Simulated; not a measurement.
# Magnetic state of K2NiO2 from several starts

Does K2NiO2 prefer parallel or opposed moments?

Program: an electronic-structure code. Level of theory: PBEsol with U = 6 eV on Ni d; plane-wave spin-polarised DFT, collinear, PAW, self-consistent single point; PAW set soft_1. Results are calculated unless marked as measured.

## Step 1: The structure

Symmetry: I4/mmm, No. 139, tetragonal system. The conventional cell has a = 3.953 Å, b = 3.953 Å, c = 12.838 Å, α = 90.00°, β = 90.00°, γ = 90.00°. Nearest to K lie 5 O at 2.71 to 2.81 Å. Ni has 2 O at 1.69 Å nearest. Nearest to O lie 1 Ni at 1.69 Å and 5 K at 2.71 to 2.81 Å. Farther neighbours and most contacts between anions are not listed.

Structure file:

```cif
data_structure
_symmetry_space_group_name_H-M 'I4/mmm'
_symmetry_Int_Tables_number 139
_cell_length_a 3.9528
_cell_length_b 3.9528
_cell_length_c 12.8384
_cell_angle_alpha 90.000
_cell_angle_beta 90.000
_cell_angle_gamma 90.000
_cell_volume 200.60
loop_
_atom_site_label
_atom_site_type_symbol
_atom_site_symmetry_multiplicity
_atom_site_Wyckoff_symbol
_atom_site_fract_x
_atom_site_fract_y
_atom_site_fract_z
_atom_site_occupancy
K1 K 4 e 0.50000 0.50000 0.15740 1
Ni1 Ni 2 a 0.00000 0.00000 0.00000 1
O1 O 4 e 0.50000 0.50000 0.36860 1
```

## Step 2: Run 1 (ferro +)

The first start has every moment pointing the same way.

Contents of input.yaml:

```yaml
crystal:
  lattice:
    - [-1.9764, 1.9764, 6.4192]
    - [1.9764, -1.9764, 6.4192]
    - [1.9764, 1.9764, -6.4192]
  atoms:
    - { symbol: K, position: [0.6574, 0.6574, 0.0] }
    - { symbol: K, position: [0.3426, 0.3426, 0.0] }
    - { symbol: Ni, position: [0.0, 0.0, 0.0], spin: 2.0 }
    - { symbol: O, position: [0.8686, 0.8686, 0.0] }
    - { symbol: O, position: [0.1314, 0.1314, 0.0] }
magnetization:
  spin_polarized: true
kpoints:
  mp_grid: { grid: [10, 10, 10] }
hamiltonian:
  xc: pbesol
  hubbard:
    sites: [{ species: Ni, l: d, u_eff: 6.0 }]
    projectors: ortho-atomic
  pseudopotentials: { kind: paw, paw: { folder: soft_1 }, xc_functional: pbe }
scf:
  occupations: { method: fermi_dirac, width: 0.05 }
checkpoint:
  write: ground.run
  compress: false
  write_wavefunctions: false
  write_every: 100000
```

Launch:

```
dft run input.yaml --threads 4 --pin off --max-ram 8192MiB --backend cpu --events-out ev --progress --plain --runs-dir out
```

Numbers of over 12 decimals in the logs are rounded to 6 here.

Output:

```text
basis.fft_grid_basis auto: the FFT boxes are laid along the combinations [[1, 0, 1], [0, 1, 1], [0, 0, 1]] of the cell's own vectors, 3.953, 3.953 and 7.001 Å long. The dense box has 27×27×48 points. Along the cell's own vectors, as sized, it would have 48×48×48, 3.16 times as many. Of the 16 symmetry operations that the crystal satisfies within crystal.symmetry.tolerance (time reversal apart; of a slab, those that k [...]
Engine: dft, aarch64-unknown-linux-gnu
Pseudopotentials: kind: paw
Pseudopotential: K, paw, valence charge 9, recommended cutoff 420 eV (normal), soft_1/K.paw
Pseudopotential: Ni, paw, valence charge 18, recommended cutoff 420 eV (normal), soft_1/Ni.paw
Pseudopotential: O, paw, valence charge 6, recommended cutoff 420 eV (normal), soft_1/O.paw
Functional definition: PBEsol
  exchange = pbesol_x
  correlation = pbesol_c
Crystal: 5 atoms, lattice volume = 100.298 Å³
Basis set: ecut = 420 eV, 1977 PW (Γ), FFT grids on a1+a3, a2+a3, a3
Bands: 30, of which v1, the nominal top of the filled ones, is band 24 counted from 1 (23 counted from 0)
Symmetry: 16 space group operations
Space group: I4/mmm (ITA 139), of the structure as read, at distance tolerance 4.6e-5 Å
Magnetic group: BNS 139.531 (UNI 1191), of the structure as read, at distance tolerance 4.6e-5 Å
k-points: 102 of 1000
Non-local potential: K, projectors of the file, l = 0: 3, l = 1: 2, l = 2: 2
Non-local potential: Ni, projectors of the file, l = 0: 3, l = 1: 2, l = 2: 3, l = 3: 1
Non-local potential: O, projectors of the file, l = 0: 2, l = 1: 2, l = 2: 1
PAW form: soft (Blöchl's): semilocal exchange-correlation on the pseudo side does not see the compensation charge
PAW frozen core: K, regenerated for the run's functional, and the local potential with it (the file was generated under x = pbe(κ = 0.804, μ = 0.219515), c = pbe(β = 0.066725))
PAW frozen core: Ni, regenerated for the run's functional, and the local potential with it (the file was generated under x = pbe(κ = 0.804, μ = 0.219515), c = pbe(β = 0.066725))
PAW frozen core: O, regenerated for the run's functional, and the local potential with it (the file was generated under x = pbe(κ = 0.804, μ = 0.219515), c = pbe(β = 0.066725))
PAW one-centre angular grid: K, 110 points (default); XC on 64 Gauss nodes
PAW one-centre angular grid: Ni, 590 points (default); XC on 64 Gauss nodes
PAW one-centre angular grid: O, 110 points (default); XC on 64 Gauss nodes
Initial density: superposition of atomic densities (chi_scale 0.1, normalization cell, long waves kept (reshape's long-wave potential 0.06 eV rms))
Starting moments: Σ|m| = 2 μB on 1 of 5 sites
Initial wavefunctions: pseudopotential atomic-orbital guess
Functional: x = pbesol(κ = 0.804, μ = 0.123457), c = pbesol(β = 0.046)
SCF iter   1: F=—  HF=-9957.640110 eV  |F-HF|=—  |Δ(HF+E_count)|=         —  Δρ=1.01e-1 (↑3.32e-2 ↓1.01e-1)  dr2=1.24e1  dr2_m=1.83e0  M=1.967 μB ∫|m|=2.147 μB  β_m=0.30  ethr=3.10e-3  ⟨swp⟩=8.7  Hψ=28755  notcnv=0
preconditioner: auto → Resta (q_TF=auto, 2.413 Å⁻¹)  ε∞=4.2  [insulator: Δε(μ)=0.114 eV  Ē_g=12.488 eV  σ=0.050 eV  W_gap=0.51  n_scr=24 (ndim 8)  ℏωp=22.2 eV  f_vac=0.000  D(μ)=0.72/eV (n_scr^D=2)  ε∞_Penn≈4.2]
spin=Collinear: Resta preconditioning applied to the charge; magnetization (m = ρ↑ − ρ↓) channel mixes plain (no charge-response kernel on spin).
SCF iter   2: F=—  HF=-9956.743449 eV  |F-HF|=—  |Δ(HF+E_count)|=   8.97e-1  Δρ=5.09e-2 (↑3.09e-2 ↓5.09e-2)  dr2=4.22e0  dr2_m=2.88e-1  M=2.000 μB ∫|m|=2.294 μB  β_m=1.00  ethr=3.10e-3  ⟨swp⟩=3.0  Hψ=14505  notcnv=0  defer=204
SCF iter   3: F=—  HF=-9956.718788 eV  |F-HF|=—  |Δ(HF+E_count)|=   2.47e-2  Δρ=1.79e-2 (↑1.79e-2 ↓1.78e-2)  dr2=7.57e-1  dr2_m=8.06e-2  M=2.000 μB ∫|m|=2.299 μB  β_m=0.30  ethr=3.10e-3  ⟨swp⟩=2.8  Hψ=13721  notcnv=0  defer=197
SCF iter   4: F=—  HF=-9956.820582 eV  |F-HF|=—  |Δ(HF+E_count)|=   1.02e-1  Δρ=1.02e-2 (↑1.02e-2 ↓9.73e-3)  dr2=2.21e-1  dr2_m=4.17e-2  M=2.000 μB ∫|m|=2.281 μB  β_m=0.30  ethr=1.58e-3  ⟨swp⟩=3.3  Hψ=12136  notcnv=0  defer=204
SCF iter   5: F=—  HF=-9956.936832 eV  |F-HF|=—  |Δ(HF+E_count)|=   1.16e-1  Δρ=6.66e-3 (↑6.66e-3 ↓4.80e-3)  dr2=3.19e-2  dr2_m=2.14e-2  M=2.000 μB ∫|m|=2.271 μB  β_m=0.30  ethr=4.60e-4  ⟨swp⟩=3.1  Hψ=11595  notcnv=0  defer=204
SCF iter   6: F=—  HF=-9957.025106 eV  |F-HF|=—  |Δ(HF+E_count)|=   8.83e-2  Δρ=7.08e-3 (↑2.67e-3 ↓7.08e-3)  dr2=1.72e-2  dr2_m=2.07e-2  M=2.000 μB ∫|m|=2.259 μB  β_m=0.30  ethr=6.64e-5  ⟨swp⟩=3.1  Hψ=12177  notcnv=0  defer=204
Mixer restart at iter 6: flushing history
spin-set hold released at iteration 6 (site moments contracting): the magnetisation degrees of freedom join the quasi-Newton model from the next iteration; the mixer history was flushed
SCF iter   7: F=—  HF=-9957.066630 eV  |F-HF|=—  |Δ(HF+E_count)|=   4.15e-2  Δρ=3.48e-3 (↑3.48e-3 ↓1.36e-3)  dr2=1.35e-2  dr2_m=2.82e-3  M=2.000 μB ∫|m|=2.253 μB  β_m=0.45  ethr=3.59e-5  ⟨swp⟩=2.0  Hψ=9047  notcnv=0  defer=204
SCF iter   8: F=—  HF=-9957.101378 eV  |F-HF|=—  |Δ(HF+E_count)|=   3.47e-2  Δρ=2.37e-3 (↑8.67e-4 ↓2.37e-3)  dr2=2.44e-3  dr2_m=1.99e-3  M=2.000 μB ∫|m|=2.241 μB  β_m=0.68  ethr=2.82e-5  ⟨swp⟩=2.0  Hψ=11693  notcnv=0  defer=204
SCF iter   9: F=—  HF=-9957.129081 eV  |F-HF|=—  |Δ(HF+E_count)|=   2.77e-2  Δρ=3.76e-3 (↑1.23e-3 ↓3.76e-3)  dr2=1.87e-2  dr2_m=2.07e-3  M=2.000 μB ∫|m|=2.222 μB  β_m=0.70  ethr=5.09e-6  ⟨swp⟩=2.0  Hψ=13439  notcnv=0  defer=204
[...]
SCF 1 converged in 14 iterations: F = -9957.127284 eV  dr2 = 5.04e-8
  greatest PAW one-centre occupation: 1.001 electrons in one spin orbital (limit 2), on the Ni atom at site 2 (counted from 0), in its partial waves of l = 1
Symmetry: 8 space group operations
k-points: 171 of 1000
Initial density: read from a saved state, or passed on in memory by an earlier SCF of this step, an earlier step, the calling program or the single point that the run made first
Starting moments: Σ|m| = 2 μB on 1 of 5 sites; this step starts from the density that it was given
[...]
preconditioner: auto → Resta (q_TF=auto, 2.413 Å⁻¹)  ε∞=4.0  [insulator: Δε(μ)=0.440 eV  Ē_g=12.795 eV  σ=0.050 eV  W_gap=0.97  n_scr=24 (ndim 8)  ℏωp=22.2 eV  f_vac=0.103  D(μ)=0.04/eV (n_scr^D=0)  ε∞_Penn≈4.0]
spin=Collinear: Resta preconditioning applied to the charge; magnetization (m = ρ↑ − ρ↓) channel mixes plain (no charge-response kernel on spin).
[...]
SCF 2 converged in 7 iterations: F = -9957.127284 eV  dr2 = 1.08e-8
[...]
preconditioner: auto → Resta (q_TF=auto, 2.413 Å⁻¹)  ε∞=4.0  [insulator: Δε(μ)=0.582 eV  Ē_g=12.795 eV  σ=0.050 eV  W_gap=0.99  n_scr=24 (ndim 8)  ℏωp=22.2 eV  f_vac=0.103  D(μ)=0.02/eV (n_scr^D=0)  ε∞_Penn≈4.0]
spin=Collinear: Resta preconditioning applied to the charge; magnetization (m = ρ↑ − ρ↓) channel mixes plain (no charge-response kernel on spin).
[...]
SCF iter   3: F=—  HF=-9957.129031 eV  |F-HF|=—  |Δ(HF+E_count)|=   5.36e-2  Δρ=3.67e-3 (↑1.63e-3 ↓3.67e-3)  dr2=2.00e-2  dr2_m=1.18e-3  M=2.000 μB ∫|m|=2.213 μB  ethr=2.08e-6  ⟨swp⟩=1.0  Hψ=32388  notcnv=0
SCF iter   4: F=—  HF=-9957.127255 eV  |F-HF|=—  |Δ(HF+E_count)|=   1.78e-3  Δρ=3.84e-4 (↑2.21e-4 ↓3.84e-4)  dr2=2.27e-4  dr2_m=2.10e-5  M=2.000 μB ∫|m|=2.212 μB  ethr=2.08e-6  ⟨swp⟩=1.5  Hψ=31184  notcnv=0
SCF iter   5: F=—  HF=-9957.127284 eV  |F-HF|=—  |Δ(HF+E_count)|=   2.91e-5  Δρ=1.54e-5 (↑1.54e-5 ↓1.23e-5)  dr2=7.56e-7  dr2_m=2.89e-8  M=2.000 μB ∫|m|=2.212 μB  ethr=4.72e-7  ⟨swp⟩=1.0  Hψ=21888  notcnv=0
SCF iter   6: F=-9957.127284 eV  HF=-9957.127284 eV  |F-HF|=8.55e-10  |Δ(HF+E_count)|=   1.63e-7  Δρ=1.18e-6 (↑8.10e-7 ↓1.18e-6)  dr2=1.65e-9  dr2_m=2.53e-10  M=2.000 μB ∫|m|=2.212 μB  ethr=2.08e-10  ⟨swp⟩=1.8  Hψ=26825  notcnv=0
SCF iter   7: F=-9957.127284 eV  HF=-9957.127284 eV  |F-HF|=8.39e-10  |Δ(HF+E_count)|=  1.27e-10  Δρ=1.17e-6 (↑8.20e-7 ↓1.17e-6)  dr2=1.63e-9  dr2_m=2.57e-10  M=2.000 μB ∫|m|=2.212 μB  ethr=3.44e-12  ⟨swp⟩=1.9  Hψ=36736  notcnv=0
SCF 3 converged in 7 iterations: F = -9957.127284 eV  dr2 = 1.63e-9
an SCF from another whole filling of 1 corrected shell (1 electron), with 8 of the crystal's symmetry operations given up (171 k-points in place of 102), reached no lower state that the run goes on to. This is no proof of a minimum. Whole fillings of corrected shells: 2 of 2 tried, 0 with no close
Symmetry: 4 space group operations
k-points: 282 of 1000
iter 1 solved again at ethr=7.76e-11 eV; its pass at ethr=2.08e-6 eV (dr2=3.72e-8 eV) is discarded
SCF iter   1: F=—  HF=-9957.127284 eV  |F-HF|=—  |Δ(HF+E_count)|=         —  Δρ=6.18e-6 (↑2.29e-6 ↓6.18e-6)  dr2=5.01e-8  dr2_m=1.07e-8  M=2.000 μB ∫|m|=2.212 μB  ethr=7.76e-11  ⟨swp⟩=1.1  Hψ=173085  notcnv=0
preconditioner: auto → Resta (q_TF=auto, 2.413 Å⁻¹)  ε∞=4.0  [insulator: Δε(μ)=2.284 eV  Ē_g=12.763 eV  σ=0.050 eV  W_gap=1.00  n_scr=24 (ndim 8)  ℏωp=22.2 eV  f_vac=0.103  D(μ)=0.00/eV (n_scr^D=0)  ε∞_Penn≈4.0]
spin=Collinear: Resta preconditioning applied to the charge; magnetization (m = ρ↑ − ρ↓) channel mixes plain (no charge-response kernel on spin).
SCF iter   2: F=—  HF=-9957.125464 eV  |F-HF|=—  |Δ(HF+E_count)|=   1.82e-3  Δρ=3.26e-3 (↑1.08e-3 ↓3.26e-3)  dr2=1.64e-2  dr2_m=1.15e-3  M=2.000 μB ∫|m|=2.210 μB  ethr=2.08e-6  ⟨swp⟩=1.0  Hψ=81260  notcnv=0
SCF iter   3: F=—  HF=-9957.127350 eV  |F-HF|=—  |Δ(HF+E_count)|=   1.89e-3  Δρ=4.33e-4 (↑3.27e-4 ↓4.33e-4)  dr2=5.56e-4  dr2_m=8.35e-6  M=2.000 μB ∫|m|=2.211 μB  ethr=2.08e-6  ⟨swp⟩=1.0  Hψ=46511  notcnv=0
SCF iter   4: F=—  HF=-9957.127277 eV  |F-HF|=—  |Δ(HF+E_count)|=   7.24e-5  Δρ=5.19e-5 (↑2.87e-5 ↓5.19e-5)  dr2=6.13e-6  dr2_m=5.46e-7  M=2.000 μB ∫|m|=2.212 μB  ethr=1.40e-6  ⟨swp⟩=1.0  Hψ=36096  notcnv=0
an SCF along what the orbitals of the run's state read of its open shells (or to have them read: on a GPU, or by another smearing), with 12 of the crystal's symmetry operations given up (282 k-points in place of 102), reached no lower state that the run goes on to. This is no proof of a minimum
SCF converged after 14 iterations
Magnetization: 2.0000 μB (25.0000 up, 23.0000 down)
Absolute magnetization: 2.2040 μB (∫|ρ↑−ρ↓|, with the PAW one-centre terms)
Spin contamination: 0.0087 ħ² per cell (⟨S²⟩ above its minimum at these occupations)
Per-site moments (μB) at R_I (Å): [(0.00271086, 1.118481408), (0.00271086, 1.118481), (1.328312, 0.695873), (0.230726, 0.695873), (0.230726, 0.695873376)]
Free energy (F): -9957.127284 eV
Harris-Foulkes:  -9957.127284 eV  (|F-HF|=9.44e-9)
Internal energy: -9957.127284 eV  (E = F + TS)
E sigma→0 (E₀):  -9957.127284 eV
Fermi energy:    5.068042 eV
--- Per-component energies (eV) ---
  E_band       = -758.802732
  E_kinetic    = 1176.457744
  E_local      = -6785.999729  (includes V_loc(G=0)·N_el)
  E_nonlocal   = 20.125231
  E_hartree    = 3120.021083
  E_xc         = -518.864885
  E_vxc        = -652.155035  (∫ρ·V_xc dr)
  E_hubbard    = 1.959279  (on-site DFT+U / exact-exchange correction)
  E_vhub       = -21.426590  (the Hubbard potential's part of the band-sum identity)
  E_paw        = -3456.064184  (= ΣΔE_a)
  E_vpaw       = -735.833409  (= ΣTr[D̂ρ^β])
  E_aug_tail   = 0.002509  (compensation charges beyond the density's cutoff)
  E_ewald      = -3515.247970
  E_core_change = 0.483636  (= ΣΔE_core)
  E_smearing   = -0.000000  (= −TS)
  E_closure    = -0.000000  (closes the sum)
  Σ components = -9957.127284   (vs F -9957.127284, Δ=0.00e0)
Occupation matrices written to <dir>
```

The job ended after 4.3 min (4 threads of Arm Neoverse V2, shared host; peak memory 3.6 GiB; 17 min of CPU time).

Site moment by atom:

```csv
atom,site moment (μB)
K1,0.00
K2,0.00
Ni3,1.33
O4,0.23
O5,0.23
```

The run ends ferromagnetic, with moments up to 1.33 μB.

## Step 3: Run 2 (antiferro q=(0,0,1/2) +−)

Wavevectors q are in fractions of the reciprocal vectors of the first cell as typed.

Now an order with opposed moments, at the same cutoff and smearing.

To compare like with like, the orbital state of the lowest run so far is carried over.

The cell is doubled to 10 atoms to hold this order.

Contents of input.yaml:

```yaml
crystal:
  lattice:
    - [-1.9764, 1.9764, 6.4192]
    - [1.9764, -1.9764, 6.4192]
    - [3.9528, 3.9528, -12.8384]
  atoms:
    - { symbol: K, position: [0.6574, 0.6574, 0.0] }
    - { symbol: K, position: [0.6574, 0.6574, 0.5] }
    - { symbol: K, position: [0.3426, 0.3426, 0.0] }
    - { symbol: K, position: [0.3426, 0.3426, 0.5] }
    - { symbol: Ni, position: [0.0, 0.0, 0.0], spin: 2.0 }
    - { symbol: Ni, position: [0.0, 0.0, 0.5], spin: -2.0 }
    - { symbol: O, position: [0.8686, 0.8686, 0.0] }
    - { symbol: O, position: [0.8686, 0.8686, 0.5] }
    - { symbol: O, position: [0.1314, 0.1314, 0.0] }
    - { symbol: O, position: [0.1314, 0.1314, 0.5] }
magnetization:
  spin_polarized: true
kpoints:
  mp_grid: { grid: [10, 10, 5] }
hamiltonian:
  xc: pbesol
  hubbard:
    occupation_matrices:
      a2_more:
        matrix:
          - [0.9112, 0.0, 0.0, 0.0, 0.0]
          - [0.0, 0.9979, 0.0, 0.0, 0.0]
          - [0.0, 0.0, 0.9979, 0.0, 0.0]
          - [0.0, 0.0, 0.0, 0.9977, 0.0]
          - [0.0, 0.0, 0.0, 0.0, 0.9973]
      a2_less:
        matrix:
          - [0.8817, 0.0, 0.0, 0.0, 0.0]
          - [0.0, 0.338, 0.0, 0.0, 0.0]
          - [0.0, 0.0, 0.338, 0.0, 0.0]
          - [0.0, 0.0, 0.0, 0.9948, 0.0]
          - [0.0, 0.0, 0.0, 0.0, 0.9941]
    sites:
      - { site: 4, l: d, u_eff: 6.0, starting_ns: [{ spin: up, occupation_matrix: a2_more }, { spin: down, occupation_matrix: a2_less }] }
      - { site: 5, l: d, u_eff: 6.0, starting_ns: [{ spin: up, occupation_matrix: a2_less }, { spin: down, occupation_matrix: a2_more }] }
    projectors: ortho-atomic
  pseudopotentials: { kind: paw, paw: { folder: soft_1 }, xc_functional: pbe }
scf:
  occupations: { method: fermi_dirac, width: 0.05 }
  lower_state_search: "off"
checkpoint:
  write: ground.run
  compress: false
  write_wavefunctions: false
  write_every: 100000
```

Output:

```text
[...]
Crystal: 10 atoms, lattice volume = 200.595 Å³
Basis set: ecut = 420 eV, 3927 PW (Γ), FFT grids on a1+a2+a3, a2, −a1+a2
Bands: 60, of which v1, the nominal top of the filled ones, is band 48 counted from 1 (47 counted from 0)
Symmetry: 8 space group operations
[...]
k-points: 93 of 500
[...]
Starting moments: Σ|m| = 4 μB on 2 of 10 sites
Starting magnetic order: antiferromagnet; a translation exchanges its spin sublattices: spin-degenerate at every k-point
[...]
SCF iter   1: F=—  HF=-19917.141981 eV  |F-HF|=—  |Δ(HF+E_count)|=         —  Δρ=5.83e-2 (↑5.83e-2 ↓5.83e-2)  dr2=1.57e1  dr2_m=1.75e0  M=0.000 μB ∫|m|=4.052 μB  β_m=0.30  ethr=3.10e-3  ⟨swp⟩=7.2  Hψ=22129  notcnv=0  defer=114
[...]
SCF iter  17: F=—  HF=-19914.262720 eV  |F-HF|=—  |Δ(HF+E_count)|=   5.48e-5  Δρ=1.66e-4 (↑1.66e-4 ↓1.66e-4)  dr2=1.56e-7  dr2_m=5.07e-5  M=0.000 μB ∫|m|=4.395 μB  β_m=0.30  ethr=5.14e-9  ⟨swp⟩=2.0  Hψ=9803  notcnv=0  defer=236
[...]
spin-set hold released at iteration 17 (site moments' squared step at or under half its running peak, from the soft ceiling on): the magnetisation degrees of freedom join the quasi-Newton model from the next iteration; the mixer history was flushed
SCF iter  18: F=—  HF=-19914.262753 eV  |F-HF|=—  |Δ(HF+E_count)|=   3.25e-5  Δρ=1.57e-4 (↑1.57e-4 ↓1.57e-4)  dr2=6.08e-6  dr2_m=4.41e-5  M=0.000 μB ∫|m|=4.395 μB  β_m=0.65  ethr=1.04e-10  ⟨swp⟩=3.2  Hψ=14897  notcnv=0
[...]
SCF iter  23: F=-19914.262804 eV  HF=-19914.262804 eV  |F-HF|=4.87e-8  |Δ(HF+E_count)|=   6.51e-9  Δρ=3.71e-6 (↑3.71e-6 ↓3.71e-6)  dr2=6.12e-8  dr2_m=3.24e-9  M=0.000 μB ∫|m|=4.396 μB  ethr=1.04e-10  ⟨swp⟩=2.0  Hψ=10416  notcnv=0
SCF 1 converged in 23 iterations: F = -19914.262804 eV  dr2 = 6.12e-8
[...]
SCF converged after 23 iterations
Magnetization: 0.0000 μB (48.0000 up, 48.0000 down)
Absolute magnetization: 4.3823 μB (∫|ρ↑−ρ↓|, with the PAW one-centre terms)
[...]
Per-site moments (μB) at R_I (Å): [(0.000282635, 1.118481408), (-0.000282635, 1.118481408), (0.000282635, 1.118481), (-0.000282635, 1.118481), (1.331710, 0.695873), (-1.331710, 0.695873), (0.234529, 0.695873), (-0.234529, 0.695873), (0.234529, 0.695873376), (-0.234529, 0.695873)]
Free energy (F): -19914.262804 eV
[...]
Internal energy: -19914.262804 eV  (E = F + TS)
E sigma→0 (E₀):  -19914.262804 eV
Fermi energy:    5.059400 eV
[...]
--- Specified on-site occupations, and those of the state reported ---
  electrons in the specified blocks: 16.8972 specified, 16.8981 found
  site 5 (l=d) ↑: largest change of an orbital's occupation 0.0019; electrons 3.5466 specified, 3.5461 found; spectral distance 0.0022
  site 4 (l=d) ↓: largest change of an orbital's occupation 0.0019; electrons 3.5466 specified, 3.5461 found; spectral distance 0.0022
[...]
Occupation matrices written to <dir>
```

Elapsed: 33 s, on 4 threads; peak memory 1.8 GiB.

Site moment by atom:

```csv
atom,site moment (μB)
K1,0.00
K2,0.00
K3,0.00
K4,0.00
Ni5,1.33
Ni6,-1.33
O7,0.23
O8,-0.23
O9,0.23
O10,-0.23
```

The run ends antiferromagnetic, with moments up to 1.33 μB, 0.824 meV an atom below the first run in free energy.

(Continued in part 2 of 2.)

[Logs and program files are shortened in this print: banners, set-up blocks, solver, clock and traceback lines can be left out without a mark of their own.]

[Logs are printed without paths, hosts, clocks, repeated set-up lines and the standing remarks that a program may print on its own settings, such as how far it seeks lower states.]

[Hosts, paths, dates, database ids (printed as entryN), source tags and the programs' standing remarks are cut or masked in the printed files.]

[Where a cell is said to come from a database of computed structures, the database is the Materials Project.]
